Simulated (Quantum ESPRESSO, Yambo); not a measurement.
# SiC (P6_3mc): G0W0 on several meshes in Yambo, part 2 of 2

Aim: the GW shift of SiC (P6_3mc) against the k mesh.

Quantum ESPRESSO 7.5 and Yambo 5.3.0; PBE and many-body steps on it, plane waves. Known limits of the many-body steps: not at the basis limit; coarse k mesh.

So far. Step 4 (3×3×2): The gap on the mesh goes from 3.01 eV to 3.87 eV, a correction of +0.86 eV. Step 5 (Empty states on the mesh, 3×3×1 mesh, 413 bands): On this mesh the gap is 3.011 eV.

## 6. Conversion and set-up

This step: Yambo 5.3.0; conversion and set-up on PBE, plane waves, norm-conserving pseudopotentials.

Started as:

```sh
(cd o/x.save; p2y > p2y.log; mv SAVE ../..); yambo > setup.log
```

What it wrote:

```text
 Yambo, version 5.3.0

 [02] CORE Variables Setup
 =========================

  [02.01] Unit cells
  ==================

  Cell kind             :  HCP
  Atoms in the cell     :  Si  C
  number of Si atoms    :   4
  number of C  atoms    :   4

  List of atomic masses
  Mass of Si    :  28.08500
  Mass of C     :  12.01100

  List of atomic coordinates    : [cc]
  Si1       :   2.90611   1.67784  17.84785  order 1
  Si2       : -0.22762E-09   3.3557       8.3325      order 2
  Si3       :   0.00000   0.00000  13.09116  order 3
[...]
0.000000  0.000000  0.000000  0.000000  0.000000  0.000000  0.000000  0.000000

 [03] Transferred momenta grid and indexing
 ==========================================

 IBZ Q-points                                      :  3
 BZ  Q-points                                      :   9

 K/Q-points units:
 rlu = crystal or reduced units; cc = cartesian coordinates; iku = interal k-units

 Q [1]          [rlu]:  0.000000  0.000000  0.000000
 Q [2]          [rlu]:  0.31044E-17  0.33333       0.0000
 Q [3]          [rlu]:  0.333333  0.333333  0.000000

  [03.01] X indexes
  =================

   [03.01.01] Sigma indexes
   ========================

 [06] Game Over & Game summary
```

## 7. 3×3×1

This step: G0W0 on PBE, plane waves, norm-conserving pseudopotentials.

gw11.in

```
HF_and_locXC
gw0
dyson
ppa
em1d
rim_cut
RandQpts= 1000000
RandGvec= 1 RL
EXXRLvcs= 74 Ry
VXCRLvcs= 296 Ry
Chimod= "HARTREE"
% BndsRnXp
 1 | 413 |
%
NGsBlkXp= 17 Ry
% LongDrXp
 1 | 1 | 1 |
%
% GbndRnge
 1 | 413 |
%
DysSolver= "n"
ExtendOut
PPAPntXp= 27.21138 eV
% QPkrange
 1 | 1 | 15 | 18 |
 2 | 2 | 15 | 18 |
%
```

Started as:

```sh
OMP_NUM_THREADS=1 mpirun -n 4 yambo -F gw11.in -J gw11 -C gw11 > gw11.log
```

What it wrote:

```text
 Yambo, version 5.3.0

 [02] CORE Variables Setup
 =========================

  [... cell, symmetries and grids as in the set-up ...]

  [02.05] Energies & Occupations
  ==============================

  [X] === General ===
  [X] Electronic Temperature                        :  0.000000  0.000000 [eV K]
  [X] Bosonic    Temperature                        :  0.000000  0.000000 [eV K]
  [X] Finite Temperature mode                       : no
  [X] El. density                                   :  0.38786E+24 [cm-3]
  [X] Fermi Level                                   :  9.607050 [eV]

  [X] === Gaps and Widths ===
  [X] Conduction Band Min                           :  3.011370 [eV]
  [X] Valence Band Max                              :  0.000000 [eV]
  [X] Filled Bands                                  :  16
  [X] Empty Bands                                   :    17   413
  [X] Direct Gap                                    :  3.856449 [eV]
  [X] Direct Gap localized at k                     :  2
  [X] Indirect Gap                                  :  3.011370 [eV]
  [X] Indirect Gap between kpts                     :  1  2
  [X] Last valence band width                       :  1.675632 [eV]
  [X] 1st conduction band width                     :  2.099682 [eV]

 [03] Transferred momenta grid and indexing
 ==========================================

 IBZ Q-points                                      :  3
 BZ  Q-points                                      :   9

 K/Q-points units:
 rlu = crystal or reduced units; cc = cartesian coordinates; iku = interal k-units

 Q [1]          [rlu]:  0.000000  0.000000  0.000000
 Q [2]          [rlu]:  0.31044E-17  0.33333       0.0000
 Q [3]          [rlu]:  0.333333  0.333333  0.000000

 [04] Coloumb potential Random Integration (RIM)
[...]
QP @ state[ 1 ] b range:  15  18

 [xc] Functional : Perdew, Burke & Ernzerhof(X)+Perdew, Burke & Ernzerhof(C)
 [xc] LIBXC used to calculate xc functional
  PP Number of Atomic Species                      :  2
  NLCC RL compoments                               :   47781
  PP Number of Atomic Species                      :  2
  NLCC RL compoments                               :   47781

 [xc] E_xc :  -12.23741 [Ha]
      E_xc :  -24.47482 [Ry]

  Local XC kind (lXC) : Perdew, Burke & Ernzerhof(X)+Perdew, Burke & Ernzerhof(C)
  Non-Local XC kind (nlXC) : Hartree-Fock

  Corrections @ K [1] :  [eV]
 <15|nlXC|15> = -17.67002 -0.14195E-16 <15|lXC|15> = -15.02701  0.94425E-16
 <16|nlXC|16> = -17.67040  0.41850E-17 <16|lXC|16> = -15.02701  0.37753E-15
 <17|nlXC|17> = -6.564875  0.27340E-17 <17|lXC|17> = -12.10402  0.18883E-15
[...]
Corrections @ K [2] :  [eV]
[...]
<17|nlXC|17> = -5.959917  0.41471E-17 <17|lXC|17> = -10.77131 -0.94407E-16
 <18|nlXC|18> = -6.024435  0.18703E-17 <18|lXC|18> = -10.83957  0.29504E-16

 [08] Dyson equation: Newton solver
 ==================================

  [08.01] G0W0 (W PPA)
  ====================

  [  GW  ] Bands range     :     1   413
  [GW/PPA] G damping       :  0.100000 [eV]

  QP @ state[ 1 ] K range:  1  2
  QP @ state[ 1 ] b range:  15  18

   Sc/G bands                                       :     1   413
   Sc/G damping                                     :  0.100000 ev
   Sc bands terminator                              : no
   Sx RL components                                 :   5987

   QP @ state[ 1 ] K range                          :  1  2
   QP @ state[ 1 ] b range                          :  15  18
   GF energies kind                                 : Perdew, Burke & Ernzerhof(X)+Perdew, Burke & Ernzerhof(C)
   GF WF`s kind                                     : Perdew, Burke & Ernzerhof(X)+Perdew, Burke & Ernzerhof(C)
   Xs energies kind                                 : Perdew, Burke & Ernzerhof(X)+Perdew, Burke & Ernzerhof(C)
   Xs WF`s kind                                     : Perdew, Burke & Ernzerhof(X)+Perdew, Burke & Ernzerhof(C)

 [11] Game Over & Game summary
```

Numbers from this step:

* G0W0 gap on the points computed: 3.782 eV
* starting gap on the mesh: 3.011 eV
* k of the valence top: 0, 0, 0
* k of the conduction bottom: 0, 0.3333, 0
* least direct G0W0 gap on the computed points: 4.728 eV
* Z at the valence top: 0.7973
* Z at the conduction bottom: 0.8213

Against G0W0 in Yambo (3×3×2 mesh, 413 bands, screening to 231.3 eV, Godby-Needs plasmon pole), the gap moves by −0.093 eV.

## 8. Side by side

```
  run   mesh  bands  screening cutoff (eV)  DFT gap (eV)  gap on the mesh (eV)  direct (eV)
3×3×2  3×3×2    413                  231.3         3.011                 3.875        4.818
3×3×1  3×3×1    413                  231.3         3.011                 3.782        4.728
```

## 9. Outcome

```json
{
  "3×3×2": "3.875 eV",
  "3×3×1": "3.782 eV",
  "known limits": "not at the basis limit; coarse k mesh"
}
```

What this shows: 3×3×1: −0.093 eV against 3×3×2. Bands and cutoff are finite, so the gap is not at the basis limit. The miss can reach some tenths of an eV and take either sign; the mesh is an error of its own. In the G0W0 runs levels were corrected at 2 k points alone, so a gap called «on the mesh» is the least over those, and an edge elsewhere would be missed. A denser mesh or path gives a starting gap of 2.23 eV: the GW mesh misses a band edge, so its gaps are not the fundamental one. The 3×3×2 mesh is coarse for this cell, which bears on the long-range parts of exchange and screening.

[Paths, hosts, dates, memory and timing lines, banners, echoed tables and standing remarks are left out of the program output.]

[Logs are printed without paths, hosts, clocks, repeated set-up lines and the standing remarks that a program may print on its own settings, such as how far it seeks lower states.]

[Runs of the session that timed out or met a known fault of the program may be left out.]

[Hosts, paths, dates, database ids (printed as entryN), source tags and the programs' standing remarks are cut or masked in the printed files.]
